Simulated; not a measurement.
# NaTaSe2 (model structure): optical spectrum from first principles, part 2 of 2

Aim: the dielectric function of NaTaSe2 (model structure), and the optical constants that follow from it. The structure is a model built here, which may or may not match a known phase. It was built so: All S replaced by Se and V replaced by Ta in the R3m structure of NaVS2.

DFT, PBE, plane-wave PAW, default files, scalar-relativistic, independent-particle optical response without local fields.

So far: Starting point; Relaxation. The relaxed cell has a = 3.571, c = 22.985 Å (conventional setting).

### 3. Ground state and bands

The self-consistent density comes first; it also tells whether there is a gap, which decides the occupations and the need for a Drude term.

This step: DFT, PBE, plane-wave PAW, default files, scalar-relativistic, ground state.

Contents of input.yaml:

```yaml
crystal:
  lattice:
    - [1.7853634202, 1.0307800512, 7.6617709823]
    - [-1.7853634202, 1.0307800512, 7.6617709823]
    - [0.0, -2.0615601025, 7.6617709823]
  atoms:
    - { symbol: Ta, position: [-0.0015117034, -0.0015117034, -0.0015117034] }
    - { symbol: Se, position: [0.5931345104, 0.5931345104, 0.5931345104] }
    - { symbol: Se, position: [0.4037148816, 0.4037148816, 0.4037148816] }
    - { symbol: Na, position: [0.1646623115, 0.1646623115, 0.1646623115] }
kpoints:
  mp_grid: { grid: [7, 7, 7] }
  band_path:
    path:
      - [[0.0, 0.0, 0.0], [0.5, 0.0, 0.0], [0.5, 0.1787332, -0.1787332]]
      - [[0.8212668, 0.5, 0.1787332], [0.5, 0.5, 0.5], [0.0, 0.0, 0.0], [0.3393666, 0.0, -0.3393666]]
      - [[0.6606334, 0.3393666, 0.0], [0.5, 0.5, 0.0], [0.6606334, 0.6606334, 0.1787332], [0.5, 0.5, 0.5]]
      - [[0.5, 0.0, 0.0], [0.8212668, 0.3393666, 0.3393666]]
    npoints: 6
scf:
  occupations: { method: fermi_dirac, width: 0.05 }
  n_extra_bands: 8
hamiltonian:
  xc: pbe
  pseudopotentials: { kind: paw }
output:
  forces: true
  stress: true
  populations: true
  write_bands: true
  write_density: true
  write_potential: true
  elf: true
  volumetric_format: npy
```

The run is started by

```
$ dft run input.yaml --threads 4 --pin off --max-ram 8192MiB --backend cpu --events-out ev --progress --plain --runs-dir out
```

Numbers of over 12 decimals in the logs are rounded to 6 here.

What it wrote:

```text
[...]
Crystal: 4 atoms, lattice volume = 84.601 Å³
Basis set: ecut = 420 eV, 1621 PW (Γ), FFT grids on a1−a2, a2, −a2+a3, exchange–correlation on 48×108×48 points (8 copies of the dense FFT grid, shifted against one another)
Bands: 35, of which v1, the nominal top of the filled ones, is band 27 counted from 1 (26 counted from 0)
Symmetry: 6 space group operations
[...]
k-points: 44 of 343 (time reversal used)
[...]
SCF iter   1: F=—  HF=-22359.970509 eV  |F-HF|=—  |Δ(HF+E_count)|=         —  Δρ=2.63e-3  dr2=1.30e-2  ethr=1.77e-3  ⟨swp⟩=5.9  Hψ=6478  notcnv=0  defer=2
[...]
SCF iter   6: F=-22359.970156 eV  HF=-22359.970156 eV  |F-HF|=6.55e-9  |Δ(HF+E_count)|=   8.46e-8  Δρ=4.56e-6  dr2=1.69e-8  ethr=1.85e-10  ⟨swp⟩=12.1  Hψ=11774  notcnv=0
SCF 1 converged in 6 iterations: F = -22359.970156 eV  dr2 = 1.69e-8
  Residual-converged pass: ⟨swp⟩=1.0  Hψ=1717  notcnv=0  max |occ|·‖R‖ = 6.6e-9 eV (tolerance 1.0e-8 eV)  dr2=1.69e-8  dr2_onsite=2.94e-9  max |Δocc| = 4.1e-12
[...]
NSCF: frozen V_eff on 58 k-points
SCF converged after 6 iterations
Free energy (F): -22359.970156 eV
[...]
Internal energy: -22359.961039 eV  (E = F + TS)
E sigma→0 (E₀):  -22359.965598 eV
Entropy (-TS):   -0.009117 eV (-2.279 meV/atom)
Fermi energy:    11.160039 eV
[...]
--- Forces (eV/Å), atoms counted from 1 ---
  atom   1  Ta     0.00000000    -0.00000000     0.00001740
  atom   2  Se     0.00000000     0.00000000    -0.00024208
  atom   3  Se     0.00000000     0.00000000    -0.00200546
  atom   4  Na     0.00000000    -0.00000000     0.00214479
  max |Σ_I F_I| component: 8.53e-5 eV/Å
--- Stress (GPa, compression-positive) ---
       -0.014362       0.000000       0.000000
        0.000000      -0.014362      -0.000000
        0.000000      -0.000000      -0.012329
  P = ⅓ Tr σ = -0.0137 GPa (-0.137 kbar)
--- Band table (eV; the first three rows and the last of 44) ---
  k-point 0: bands = [... 23 lower, 7.9437, 9.9746, 10.0289, 10.0289, 11.0214, 11.0214, 12.7209, 14.1900, ... 4 higher]
  k-point 1: bands = [... 23 lower, 8.2800, 8.4644, 9.3548, 10.2062, 11.0705, 11.6958, 13.4060, 13.8420, ... 4 higher]
  k-point 2: bands = [... 23 lower, 7.5969, 8.0536, 8.8375, 10.0641, 11.4376, 12.3348, 13.7790, 14.1866, ... 4 higher]
  k-point 43: bands = [... 23 lower, 7.7949, 8.3690, 9.3821, 10.7464, 11.6418, 11.7020, 12.6958, 14.0155, ... 4 higher]
--- Löwdin populations: 4 sites ---
  site symbol       q [e]
     0     Ta     12.5598
     1     Se     16.4276
     2     Se     16.4257
     3     Na      8.4015
  spilling = 0.003434 (of n_electrons = 54.000000)
```

Wall time 3 s (4 threads of Intel Xeon 6975P-C (Granite Rapids), shared host); peak memory 0.51 GiB; 11 s of CPU time.

In the SCF lines HF is the Harris–Foulkes energy and dr2 the Hartree energy of the density residual, in eV; the loop may stop once dr2 is under the threshold and the program's other checks hold. Hψ counts applications of the Hamiltonian.

This step gave:

- free energy: -22359.9702 eV
- Fermi energy: 11.16 eV
- electrons: 54
- symmetry operations: 6
- pressure: -0.01368 GPa
- volume: 84.60 Å³
- gap on the path: 0 eV

There are states at the Fermi level within the smearing, so the occupations stay smeared and the carriers get a Drude term. The cell is left with a pressure of 0.0 GPa after its relaxation.

The electronic bands at the labelled points (eV, zero at the Fermi level; # counts the bands kept):

```
    point     #4     #5     #6     #7     #8     #9   #10   #11
        Γ  -3.22  -1.19  -1.13  -1.13  -0.14  -0.14  1.56  3.03
  halfway  -3.52  -2.91  -2.25  -0.99   0.07   1.04  2.42  2.98
        L  -4.04  -3.83  -2.39  -1.51   1.42   1.73  2.20  2.87
  halfway  -4.46  -4.02  -3.81  -0.43   1.28   1.57  1.96  2.33
       B1  -4.52  -4.18  -4.08   0.51   0.77   0.98  2.45  2.75
jump to B  -4.52  -4.18  -4.08   0.51   0.77   0.98  2.45  2.75
  halfway  -3.64  -3.52  -2.85  -0.25  -0.13   1.55  1.93  2.22
        Z  -3.58  -1.09  -1.09  -0.15  -0.14  -0.14  2.78  2.92
  halfway  -3.58  -1.11  -1.11  -0.56  -0.14  -0.14  1.92  2.97
        Γ  -3.22  -1.19  -1.13  -1.13  -0.14  -0.14  1.56  3.03
  halfway  -3.56  -3.47  -2.73  -0.52   0.21   1.04  2.02  3.18
        X  -4.51  -4.21  -4.08   0.56   0.83   0.88  2.40  2.77
jump to Q  -4.51  -4.21  -4.08   0.56   0.83   0.88  2.40  2.77
  halfway  -4.17  -3.92  -3.59  -0.65   1.45   1.71  2.30  3.17
        F  -3.81  -3.56  -2.43  -1.64   1.73   2.12  2.33  2.98
  halfway  -3.81  -3.60  -2.42  -1.63   1.73   2.01  2.30  3.11
       P1  -3.81  -3.69  -2.42  -1.60   1.72   1.79  2.28  3.11
  halfway  -3.52  -3.37  -2.21  -0.94   0.65   0.99  1.50  2.96
        Z  -3.58  -1.09  -1.09  -0.15  -0.14  -0.14  2.78  2.92
jump to L  -4.04  -3.83  -2.39  -1.51   1.42   1.73  2.20  2.87
  halfway  -3.90  -3.82  -2.40  -1.54   1.53   1.73  2.21  2.96
        P  -3.81  -3.69  -2.42  -1.60   1.72   1.79  2.28  3.11
```

Electrostatic potential energy in the ac plane of the conventional cell at fractional y = 0.333, with atoms of Ta and Se and Na within 0.2 Å of it. With pseudopotentials it is smooth inside the atoms' cores, unlike the true potential.

Values in eV, 24 rows by 14 columns, each cell a mean:
```
  6   4   3   4   6   8   8   6   4   3   3   5   7   8
 10  12  12  12  11   5  -6  -7  -1   1   0  -5  -8   2
 12  13  13  13  12  10   5  -1  -2  -1  -1  -1   3   9
 10   9   9   9  10  11  12  12  12  13  12  12  12  11
 10  10   9  10  10  11  12  12  12  12  12  12  12  11
 12  13  13  13  12   9   3  -2  -3  -2  -2  -3   1   8
 10  12  12  12  11   5  -5  -7  -2   0  -1  -6  -7   2
  6   3   1   2   5   7   8   8   6   5   6   7   8   8
  6   3   2   3   5   8  10  12  13  13  13  13  11   9
  9   6   4   5   8  11  12  13  14  14  14  14  13  11
 11  11  10  10  11  12  12  12  11  11  11  11  12  12
 11  12  12  12  11   9   6  -6 -14 -17 -15  -9   3   8
 11  12  12  12  11   9   7  -3 -11 -14 -13  -6   4   9
 11  10   9  10  11  12  12  12  12  12  12  12  12  12
  9   7   5   6   8  10  10   9   8   7   7   9  10  10
  7  10  11  11   8   2  -9 -20 -23 -24 -23 -21 -13  -2
  8  10  11  11   9   3  -7 -17 -21 -22 -21 -18 -10   0
  9   7   5   6   8  10  11  10  10   9   9  10  11  11
 11  10   9  10  11  12  13  13  14  14  14  14  13  12
 10   9   9   9  10  11  11  12  12  12  12  12  12  11
 10  10   9  10  10  11  12  12  12  12  12  12  12  11
 11  10   9   9  10  12  13  13  14  14  14  13  13  12
  9   6   4   5   8  10  12  13  14  14  14  14  13  11
  5   2   1   2   4   8  10  12  13  13  13  12  11   9
```

ELF in the ac plane of the conventional cell at fractional y = 0.333, with atoms of Ta and Se and Na within 0.2 Å of it. It is the smooth field of the valence electrons, not physical close to the nuclei.

Ten even steps from '0' (0.03) to '9' (0.79), each cell a mean:
```
22222456666654
74236898535799
52014799999998
00000124454431
00000134565532
52014899989998
63236898645799
22222345666653
33333322111222
88998641000136
67887420000024
01210014555520
12221014444420
67887531000124
78888643222246
24543247656753
34553346656643
88888653222246
67776531000124
00000000000000
00000000000000
67887531000024
78988642000135
23332222212222
```

### 4. Spectrum

With the density converged, the vertical transitions are summed over the zone.

This step: DFT, PBE, plane-wave PAW, default files, scalar-relativistic, independent-particle optical response without local fields.

input.yaml, the sections that differ from step 3:

```yaml
kpoints:
  mp_grid: { grid: [10, 10, 10] }
scf:
  occupations: { method: fermi_dirac, width: 0.05 }
output:
  optics:
    e_range: [0, 22]
    de: 0.05
    sigma: 0.1
    drude_damping: 0.1
    nscf_kmesh: { grid: [14, 14, 14] }
    bands: { spectra_wanted_up_to: 22 }
# crystal, hamiltonian: as in step 3
```

What it wrote:

```text
[...]
Crystal: 4 atoms, lattice volume = 84.601 Å³
Basis set: ecut = 420 eV, 1621 PW (Γ), FFT grids on a1−a3, a2−a3, a3
Bands: 33, of which v1, the nominal top of the filled ones, is band 27 counted from 1 (26 counted from 0)
Symmetry: 6 space group operations
[...]
k-points: 116 of 1000 (time reversal used)
[...]
SCF iter   1: F=—  HF=-22359.955553 eV  |F-HF|=—  |Δ(HF+E_count)|=         —  Δρ=3.37e-3  dr2=2.04e-2  ethr=1.77e-3  ⟨swp⟩=6.0  Hψ=15659  notcnv=0  defer=1
[...]
SCF iter  10: F=-22359.954373 eV  HF=-22359.954373 eV  |F-HF|=0.00e0  |Δ(HF+E_count)|=  1.46e-11  Δρ=3.91e-8  dr2=1.01e-12  ethr=1.00e-12  ⟨swp⟩=4.9  Hψ=9330  notcnv=0
SCF 1 converged in 10 iterations: F = -22359.954373 eV  dr2 = 1.01e-12
[...]
output.optics: what the bands over the 78 summed would add to eps1, eps2 and the energy-loss function is held between a lower and an upper bound (6 Lanczos steps). eps1, eps2 and their loss function (loss_summed_bands) are given on every row as the summed bands alone make them. Along an axis, on a row where the two bounds hold the loss function to about 1 % of the greater of itself and 0.5 % of |1/eps|, its cell (loss_completed) is given, with the completed eps1 and eps2 that it is formed of (a cell that is left empty reads nan in the table and null in the record). The two bounds hold it so along every axis on all 440 rows up to 22.000 eV. [rest of the remark cut]
SCF converged after 10 iterations
Free energy (F): -22359.954373 eV
[...]
Internal energy: -22359.943120 eV  (E = F + TS)
E sigma→0 (E₀):  -22359.948746 eV
Entropy (-TS):   -0.011253 eV (-2.813 meV/atom)
Fermi energy:    11.117758 eV
[...]
--- Band table (eV; the first three rows and the last of 116) ---
  k-point 0: bands = [... 23 lower, 7.9403, 9.9701, 10.0159, 10.0159, 11.0073, 11.0073, 12.7154, 14.1776, ... 2 higher]
  k-point 1: bands = [... 23 lower, 8.3503, 8.9585, 9.5921, 10.1036, 11.0940, 11.4318, 13.3258, 13.6888, ... 2 higher]
  k-point 2: bands = [... 23 lower, 7.6515, 8.4189, 9.0617, 10.2562, 11.0620, 11.9740, 13.3779, 14.0904, ... 2 higher]
  k-point 115: bands = [... 23 lower, 7.5612, 10.0609, 10.0609, 10.9920, 11.0054, 11.0054, 13.9452, 14.0660, ... 2 higher]
```

It took 3.3 min on 4 threads; peak memory 4.4 GiB.

Numbers from this step:

| Property | Result |
| --- | --- |
| main peak of the optical conductivity above 1 eV, first axis | 6.426 eV |
| centre of weight of the strongest loss peak in the window | 18.59 eV |
| Drude plasma energy, first axis | 4.041 eV |
| bands summed | 78 |
| spectra valid up to | 31.36 eV |
| program's estimate of the k-sum error in Im epsilon | 0.15 % |
| electrons in the f-sum | 28.32 |

The Im ε has structure finer than the step of the table below, so its rows give means over 1 eV, whole bins alone (the curve runs from 0.3 to 22 eV). Peaks (eV: height): E ∥ x or y 5.0: 9.29, 5.8: 9.73, 6.4: 9.69, 9.2: 4.88; E ∥ z 5.6: 13.8, 6.5: 12.6.

The Im ε by photon energy; means over each step:

```
photon energy (eV)  E ∥ x or y  E ∥ z
                 1        20.6   10.3
                 2        5.63   3.45
                 3        4.05   3.28
                 4        5.54   5.56
                 5        8.36   10.3
                 6        8.97   11.7
                 7        6.05   11.3
                 8        4.05   7.69
                 9        4.20   3.70
                10        2.91   1.74
                11        2.45   1.62
                12        1.80   1.30
                13        1.35   1.01
                14        1.06   1.10
                15       0.857  0.729
                16       0.581  0.595
                17       0.416  0.437
                18       0.329  0.363
                19       0.273  0.294
                20       0.236  0.225
                21       0.190  0.178
```

Re ε against photon energy:

```csv
photon energy (eV),E ∥ x or y,E ∥ z
1,-21.8,1.30
2,-1.02,6.32
3,3.80,7.86
4,5.44,10.2
5,3.84,8.36
6,0.163,2.42
7,-2.49,-1.66
8,-1.47,-4.10
9,-0.605,-4.99
10,-1.43,-2.46
11,-1.42,-1.32
12,-1.25,-1.34
13,-0.920,-0.729
14,-0.635,-0.716
15,-0.528,-0.584
16,-0.455,-0.446
17,-0.189,-0.209
18,-0.0422,-0.105
19,0.145,0.0640
20,0.229,0.181
21,0.322,0.256
22,0.422,0.349
```

The loss function −Im 1/ε at q → 0 by energy loss; read off at these points:

```csv
energy loss (eV),E ∥ x or y,E ∥ z
1.0,0.0219,0.103
2.0,0.162,0.0683
3.0,0.132,0.0434
4.0,0.0919,0.0381
5.0,0.0920,0.0582
6.0,0.118,0.0952
7.0,0.142,0.0857
8.0,0.213,0.0976
9.0,0.215,0.0932
10.0,0.267,0.199
11.0,0.315,0.369
12.0,0.377,0.372
13.0,0.511,0.671
14.0,0.703,0.614
15.0,0.843,0.823
16.0,1.08,1.04
17.0,1.97,1.85
18.0,2.88,2.46
18.4,3.6,3.17
19.0,2.79,2.92
19.4,2.76,3.77
20.0,2.18,2.71
21.0,1.35,1.78
22.0,0.832,0.992
```

Values under 1 per cm are given as 1. The absorption coefficient by photon energy:

```csv
photon energy (eV),E ∥ x or y (1/cm),E ∥ z (1/cm)
1.00,5.0e5,2.1e5
2.00,3.8e5,1.4e5
3.00,2.7e5,1.6e5
4.00,4.2e5,3.0e5
5.00,8.9e5,8.1e5
6.00,1.2e6,1.2e6
7.00,1.5e6,1.8e6
8.00,1.4e6,2.1e6
9.00,1.5e6,2.1e6
10.00,1.6e6,1.7e6
11.00,1.6e6,1.5e6
12.00,1.6e6,1.5e6
13.00,1.5e6,1.3e6
14.00,1.4e6,1.5e6
15.00,1.3e6,1.3e6
16.00,1.2e6,1.3e6
17.00,9.8e5,1.0e6
18.00,8.0e5,9.1e5
19.00,5.7e5,7.1e5
20.00,4.5e5,4.6e5
21.00,3.4e5,3.3e5
22.00,2.9e5,2.6e5
```

The reflectivity at normal incidence by photon energy; read off at these points:

```csv
photon energy (eV),E ∥ x or y (%),E ∥ z (%)
0.50,86.8,54.7
1.00,79.2,39.0
1.50,58.4,20.1
2.00,38.0,22.7
2.50,21.4,24.7
3.00,19.6,24.7
3.50,25.2,26.9
4.00,25.6,30.6
4.50,29.1,34.2
5.00,35.4,37.3
5.50,34.2,41.5
6.00,39.0,38.1
6.50,45.5,43.6
6.60,46.4,43.9
7.00,45.2,47.7
7.50,37.7,50.6
8.00,38.1,52.3
8.50,27.9,55.6
9.00,32.9,65.9
9.35,43.5,69.0
9.50,41.6,67.7
10.00,37.8,55.4
10.50,33.7,54.1
11.00,39.5,42.4
11.50,37.3,44.1
12.00,40.1,47.7
12.15,40.5,48.5
12.50,39.1,45.1
13.00,38.0,39.9
13.50,39.1,31.9
14.00,34.6,34.5
14.50,36.6,42.2
14.60,38.2,43.1
15.00,34.4,38.3
15.50,36.1,36.2
15.85,42.4,33.2
16.00,41.2,36.2
16.50,38.7,38.0
17.00,32.8,33.1
17.50,29.3,29.4
18.00,26.7,29.5
18.50,22.1,25.4
19.00,15.6,19.8
19.50,14.1,19.5
20.00,11.4,14.2
20.50,9.63,13.0
21.00,7.61,10.4
21.50,5.91,7.99
22.00,4.71,6.67
```

At chosen wavelengths:

| wavelength (nm) | n xy | k xy | R (%) xy | 1/α xy | n z | k z | R (%) z | 1/α z |
| --- | --- | --- | --- | --- | --- | --- | --- | --- |
| 1550 | 1.91 | 6.052 | 83.0 | 20 nm | 2.63 | 2.377 | 44.1 | 52 nm |
| 633 | 1.60 | 1.926 | 38.8 | 26 nm | 2.61 | 0.704 | 22.8 | 72 nm |
| 532 | 1.57 | 1.468 | 28.3 | 29 nm | 2.73 | 0.585 | 23.4 | 72 nm |
| 450 | 1.95 | 0.930 | 18.5 | 39 nm | 2.74 | 0.564 | 23.4 | 63 nm |
| 308 | 2.57 | 1.065 | 26.0 | 23 nm | 3.31 | 0.764 | 30.9 | 32 nm |
| 248 | 2.64 | 1.760 | 35.4 | 11 nm | 3.30 | 1.599 | 37.3 | 12 nm |
| 193 | 2.13 | 2.270 | 43.0 | 6.8 nm | 2.77 | 2.217 | 42.1 | 6.9 nm |

In reflection the computed colour is faintly yellow: x = 0.353, y = 0.361, luminous reflectivity 28 %.

### 5. What came out

```json
{
  "gap on the path": "0 eV",
  "main peak of the optical conductivity above 1 eV, first axis": "6.43 eV",
  "Drude plasma energy, first axis": "4.04 eV",
  "centre of weight of the strongest loss peak in the window, first axis": "18.6 eV"
}
```

**Reading.** At this level (PBE, independent particles) NaTaSe2 is a metal with a Drude plasma energy of 4.0 eV along x, 4.0 eV along y and 1.7 eV along z; it reflects 31 % at 550 nm for E ∥ x. The cell shrank by 1.1 % in volume. Along x the bare Drude plasma energy is 4.0 eV; Re ε first rises through zero at 2.25 eV, far lower, because interband transitions screen the carriers. Im ε is 4.9 there, so the loss peak at that energy is weak. The strongest loss structure up to 22 eV has its centre of weight at 18.6 eV; a free-electron gas of the 28.3 electrons in the f-sum would put its plasmon at 21.5 eV. In reflection the computed colour is faintly yellow: x = 0.353, y = 0.361, luminous reflectivity 28 %. In the base run ε includes the program's bounded estimate of what the bands above those summed add. The carriers' damping of 0.1 eV is typed, not computed; at 0.8 eV the carriers give 14 % of Im ε along the first axis; the rest comes from the sum over bands, which at low energy also holds close bands and the noise of the mesh. The run has no spin polarisation; magnetic order or correlation, untested here, could change the spectrum. Spin-orbit coupling is left out although heavy atoms are present. The Fermi-Dirac width of 0.05 eV acts as an electron temperature of 580 K in the carriers' term.

[Logs are printed without paths, hosts, clocks, repeated set-up lines and the standing remarks that a program may print on its own settings, such as how far it seeks lower states.]

[Hosts, paths, dates, database ids (printed as entryN), source tags and the programs' standing remarks are cut or masked in the printed files.]
